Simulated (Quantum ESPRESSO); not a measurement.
# The states of the two spins in FeBO3

Wanted: the exchange-split electronic structure of FeBO3.

Program: Quantum ESPRESSO 7.5. Level of theory: PBEsol with U = 4.5 eV on Fe d (ortho-atomic projectors); plane waves with GBRV 1.5 PBEsol potentials, no spin-orbit coupling. Results are calculated unless marked as measured.

## Step 1: The starting structure

It takes space group R-3c (No. 167, trigonal). Conventional cell: a = 4.626 Å, b = 4.626 Å, c = 14.493 Å, α = 90.00°, β = 90.00°, γ = 120.00°. Nearest to Fe lie 6 O at 2.03 Å. Nearest to B lie 3 O at 1.38 Å. Nearest to O lie 1 B at 1.38 Å and 2 Fe at 2.03 Å. Farther neighbours and most contacts between anions are not listed.

The cell comes from the Crystallography Open Database.

## Step 2: The magnetic state

This state came out lowest in a comparison of starts that is told elsewhere.

pw.in reads:

```
&CONTROL
  calculation = 'scf'
  prefix = 'pwscf'
  outdir = './tmp'
  pseudo_dir = './pseudo'
  disk_io = 'low'
/
&SYSTEM
  ibrav = 0
  celldm(1) = 8
  nat = 10
  ntyp = 4
  ecutwfc = 40
  ecutrho = 280
  nbnd = 54
  occupations = 'smearing'
  smearing = 'fd'
  degauss = 0.00367493
  nspin = 2
  starting_magnetization(1) = 0.25
  starting_magnetization(2) = -0.25
  starting_magnetization(3) = 0
  starting_magnetization(4) = 0
/
&ELECTRONS
  conv_thr = 2d-08
  electron_maxstep = 150
  mixing_beta = 0.3
/
ATOMIC_SPECIES
Fe1    55.8450 fe_pbesol_v1.5.uspp.F.UPF
Fe2    55.8450 fe_pbesol_v1.5.uspp.F.UPF
B      10.8100 b_pbesol_v1.4.uspp.F.UPF
O      15.9990 o_pbesol_v1.2.uspp.F.UPF
CELL_PARAMETERS alat
   0.5463670657824    0.3154451724974    1.1411583635084
  -0.5463670657824    0.3154451724974    1.1411583635084
   0.0000000000000   -0.6308903450185    1.1411583635084
ATOMIC_POSITIONS crystal
Fe1     0.0000000000    0.0000000000    0.0000000000
Fe2     0.5000000000    0.5000000000    0.5000000000
B       0.2500000000    0.2500000000    0.2500000000
B       0.7500000000    0.7500000000    0.7500000000
O       0.5481000000    0.9519000000    0.2500000000
O       0.2500000000    0.5481000000    0.9519000000
O       0.9519000000    0.2500000000    0.5481000000
O       0.4519000000    0.0481000000    0.7500000000
O       0.7500000000    0.4519000000    0.0481000000
O       0.0481000000    0.7500000000    0.4519000000
K_POINTS automatic
6 6 6 0 0 0
HUBBARD {ortho-atomic}
U Fe1-3d 4.5000
U Fe2-3d 4.5000
```

Started as:

```
$ OMP_NUM_THREADS=1 mpirun -n 4 pw.x -nk 4 -in pw.in > pw.out
```

The program printed:

```text
Program PWSCF v.7.5 starts

     Message from routine setup:
     using ibrav=0 with symmetry is DISCOURAGED, use correct ibrav instead

     K-points division:     npool     =       4
     Subspace diagonalization in iterative solution of the eigenvalue problem:

     bravais-lattice index     =            0
     lattice parameter (alat)  =       8.0000  a.u.
     unit-cell volume          =     604.1928 (a.u.)^3
     number of atoms/cell      =           10
     number of atomic types    =            4
     number of electrons       =        74.00
     number of Kohn-Sham states=           54
     kinetic-energy cutoff     =      40.0000  Ry
     charge density cutoff     =     280.0000  Ry
     scf convergence threshold =      2.0E-08
     mixing beta               =       0.3000
     number of iterations used =            8  plain     mixing
     Exchange-correlation= SLA  PW   PSX  PSC
                           (   1   4  10   8   0   0   0)
     Hubbard projectors: ortho-atomic
     Hubbard parameters of DFT+U (Dudarev formulation) in eV:
     U(Fe1-3d) =  4.5000
     U(Fe2-3d) =  4.5000

     Internal variables: lda_plus_u =T, lda_plus_u_kind = 0

     Internal variables: orbital_resolved =F, hub_pot_fix =F, apply_U = F

     celldm(1)=   8.000000  celldm(2)=   0.000000  celldm(3)=   0.000000
     celldm(4)=   0.000000  celldm(5)=   0.000000  celldm(6)=   0.000000

     crystal axes: (cart. coord. in units of alat)
               a(1) = (   0.546367   0.315445   1.141158 )
               a(2) = (  -0.546367   0.315445   1.141158 )
               a(3) = (   0.000000  -0.630890   1.141158 )

     reciprocal axes: (cart. coord. in units 2 pi/alat)
               b(1) = (  0.915136  0.528354  0.292101 )
               b(2) = ( -0.915136  0.528354  0.292101 )
               b(3) = (  0.000000 -1.056708  0.292101 )

     PseudoPot. # 1 for Fe read from file:
     fe_pbesol_v1.5.uspp.F.UPF
     Pseudo is Ultrasoft + core correction, Zval = 16.0

     PseudoPot. # 2 for Fe read from file:
     fe_pbesol_v1.5.uspp.F.UPF
     Pseudo is Ultrasoft + core correction, Zval = 16.0

     PseudoPot. # 3 for B  read from file:
     b_pbesol_v1.4.uspp.F.UPF
     Pseudo is Ultrasoft + core correction, Zval =  3.0

     PseudoPot. # 4 for O  read from file:
     o_pbesol_v1.2.uspp.F.UPF
     Pseudo is Ultrasoft + core correction, Zval =  6.0

     atomic species   valence    mass     pseudopotential
     Fe1              16.00    55.84500     Fe( 1.00)
     Fe2              16.00    55.84500     Fe( 1.00)
     B                 3.00    10.81000     B ( 1.00)
     O                 6.00    15.99900     O ( 1.00)

     Starting magnetic structure
     atomic species   magnetization
     Fe1             0.250
     Fe2            -0.250
     B               0.000
     O               0.000

      6 Sym. Ops., with inversion, found

   Cartesian axes

     site n.     atom                  positions (alat units)
         1        Fe1    tau(   1) = (   0.0000000   0.0000000   0.0000000  )
         2        Fe2    tau(   2) = (   0.0000000  -0.0000000   1.7117375  )
         3        B      tau(   3) = (   0.0000000  -0.0000000   0.8558688  )
         4        B      tau(   4) = (   0.0000000  -0.0000000   2.5676063  )
         5        O      tau(   5) = (  -0.2206230   0.3154452   1.9970271  )
         6        O      tau(   6) = (  -0.1628720  -0.3487877   1.9970271  )
         7        O      tau(   7) = (   0.3834950   0.0333426   1.9970271  )
         8        O      tau(   8) = (   0.2206230  -0.3154452   1.4264480  )
         9        O      tau(   9) = (   0.1628720   0.3487877   1.4264480  )
        10        O      tau(  10) = (  -0.3834950  -0.0333426   1.4264480  )

     number of k points=    40  Fermi-Dirac smearing, width (Ry)=  0.0037
                       cart. coord. in units 2pi/alat
        k(    1) = (   0.0000000   0.0000000   0.0000000), wk =   0.0046296
        k(    2) = (   0.0000000  -0.1761179   0.0486835), wk =   0.0277778
        k(    3) = (   0.0000000  -0.3522359   0.0973670), wk =   0.0277778
        k(    4) = (  -0.0000000   0.5283538  -0.1460504), wk =   0.0138889
        k(    5) = (  -0.1525226  -0.0880590   0.0973670), wk =   0.0277778
        [... 35 further k-points ...]

     Dense  grid:    47815 G-vectors     FFT dimensions: (  60,  60,  60)

     Smooth grid:    20671 G-vectors     FFT dimensions: (  45,  45,  45)

     Check: negative core charge=   -0.000027
     Generating pointlists ...
     new r_m :   0.1976 (alat units)  1.5811 (a.u.) for type    1
     new r_m :   0.1976 (alat units)  1.5811 (a.u.) for type    2
     new r_m :   0.1344 (alat units)  1.0750 (a.u.) for type    3
     new r_m :   0.1344 (alat units)  1.0750 (a.u.) for type    4

     Initial potential from superposition of free atoms

     starting charge      71.9994, renormalised to      74.0000

     STARTING HUBBARD OCCUPATIONS:

     =================== HUBBARD OCCUPATIONS ===================
     ------------------------ ATOM    1 ------------------------
     Tr[ns(  1)] (up, down, total) =   5.00000  0.00000  5.00000
     Atomic magnetic moment for atom   1 =   5.00000
     [... lines left out ...]
     ------------------------ ATOM    2 ------------------------
     Tr[ns(  2)] (up, down, total) =   0.00000  5.00000  5.00000
     Atomic magnetic moment for atom   2 =  -5.00000
     [... lines left out ...]
     Number of occupied Hubbard levels =   10.0000

     Atomic wfc used for Hubbard projectors are orthogonalized

     Starting wfcs are   58 randomized atomic wfcs

     Self-consistent Calculation

     iteration #  1     ecut=    40.00 Ry     beta= 0.30
     Davidson diagonalization with overlap
     ethr =  1.00E-02,  avg # of iterations =  4.0

     =================== HUBBARD OCCUPATIONS ===================
     ------------------------ ATOM    1 ------------------------
     Tr[ns(  1)] (up, down, total) =   4.95665  0.27263  5.22928
     Atomic magnetic moment for atom   1 =   4.68401
     [... lines left out ...]
     ------------------------ ATOM    2 ------------------------
     Tr[ns(  2)] (up, down, total) =   0.27263  4.95665  5.22928
     Atomic magnetic moment for atom   2 =  -4.68401
     [... lines left out ...]
     Number of occupied Hubbard levels =   10.4586

     total energy              =    -706.41951993 Ry
     estimated scf accuracy    <       1.58313557 Ry

     total magnetization       =    -0.00 Bohr mag/cell
     absolute magnetization    =     9.49 Bohr mag/cell

     iteration #  2     ecut=    40.00 Ry     beta= 0.30
     Davidson diagonalization with overlap
     ethr =  2.14E-03,  avg # of iterations =  2.0

     total energy              =    -706.70299461 Ry
     estimated scf accuracy    <       0.12813009 Ry

     total magnetization       =     0.00 Bohr mag/cell
     absolute magnetization    =     8.76 Bohr mag/cell

     [... further iterations left out ...]

     iteration # 10     ecut=    40.00 Ry     beta= 0.30
     Davidson diagonalization with overlap
     ethr =  2.54E-09,  avg # of iterations =  2.0

     total energy              =    -706.72821214 Ry
     estimated scf accuracy    <       0.00000011 Ry

     total magnetization       =    -0.00 Bohr mag/cell
     absolute magnetization    =     8.96 Bohr mag/cell

     iteration # 11     ecut=    40.00 Ry     beta= 0.30
     Davidson diagonalization with overlap
     ethr =  1.55E-10,  avg # of iterations =  2.0

     Magnetic moment per site  (integrated on atomic sphere of radius R)
     atom   1 (R=0.198)  charge= 13.0162  magn=  4.0137
     atom   2 (R=0.198)  charge= 13.0161  magn= -4.0137
     atom   3 (R=0.134)  charge=  0.7588  magn=  0.0000
     atom   4 (R=0.134)  charge=  0.7588  magn=  0.0000
     atom   5 (R=0.134)  charge=  3.6635  magn=  0.0000
     atom   6 (R=0.134)  charge=  3.6635  magn=  0.0000
     atom   7 (R=0.134)  charge=  3.6635  magn=  0.0000
     atom   8 (R=0.134)  charge=  3.6635  magn=  0.0000
     atom   9 (R=0.134)  charge=  3.6635  magn=  0.0000
     atom  10 (R=0.134)  charge=  3.6635  magn=  0.0000

     End of self-consistent calculation

     =================== HUBBARD OCCUPATIONS ===================
     ------------------------ ATOM    1 ------------------------
     Tr[ns(  1)] (up, down, total) =   4.97748  0.67344  5.65092
     Atomic magnetic moment for atom   1 =   4.30404
     [... lines left out ...]
     ------------------------ ATOM    2 ------------------------
     Tr[ns(  2)] (up, down, total) =   0.67343  4.97748  5.65091
     Atomic magnetic moment for atom   2 =  -4.30405
     [... lines left out ...]
     Number of occupied Hubbard levels =   11.3018

     [... lines left out ...]
     the Fermi energy is     9.3887 ev

!    total energy              =    -706.72821229 Ry
     estimated scf accuracy    <          9.3E-09 Ry
     smearing contrib. (-TS)   =      -0.00000000 Ry
     internal energy E=F+TS    =    -706.72821229 Ry

     The total energy is F=E-TS. E is the sum of the following terms:
     one-electron contribution =    -373.53928900 Ry
     hartree contribution      =     223.39116680 Ry
     xc contribution           =    -107.29206253 Ry
     ewald contribution        =    -449.47652747 Ry
     Hubbard energy            =       0.18849990 Ry

     total magnetization       =     0.00 Bohr mag/cell
     absolute magnetization    =     8.96 Bohr mag/cell

     convergence has been achieved in  11 iterations

=------------------------------------------------------------------------------=
   JOB DONE.
=------------------------------------------------------------------------------=
```

Wall time 62 s (4 MPI ranks of Intel Xeon Platinum 8488C (Sapphire Rapids), shared host); peak memory 0.81 GiB.

Spin moment in the atom's sphere by atom:

| atom | spin moment in the atom's sphere (μB) |
| --- | --- |
| Fe1 | 4.01 |
| Fe2 | -4.01 |
| B3 | 0.00 |
| B4 | 0.00 |
| O5 | 0.00 |
| O6 | 0.00 |
| O7 | 0.00 |
| O8 | 0.00 |
| O9 | 0.00 |
| O10 | 0.00 |

Read from the output:

```
smearing term TS       : 1.37e-11 eV
magnetization          : 0 μB
absolute magnetization : 8.959 μB
final state            : antiferromagnetic
```

(Part 1 of 2 ends here.)

[Logs and program files are shortened in this print: banners, set-up blocks, solver, clock and traceback lines can be left out without a mark of their own.]

[Logs are printed without paths, hosts, clocks, repeated set-up lines and the standing remarks that a program may print on its own settings, such as how far it seeks lower states.]

[Hosts, paths, dates, database ids (printed as entryN), source tags and the programs' standing remarks are cut or masked in the printed files.]

[Where a cell is said to come from a database of computed structures, the database is the Materials Project.]
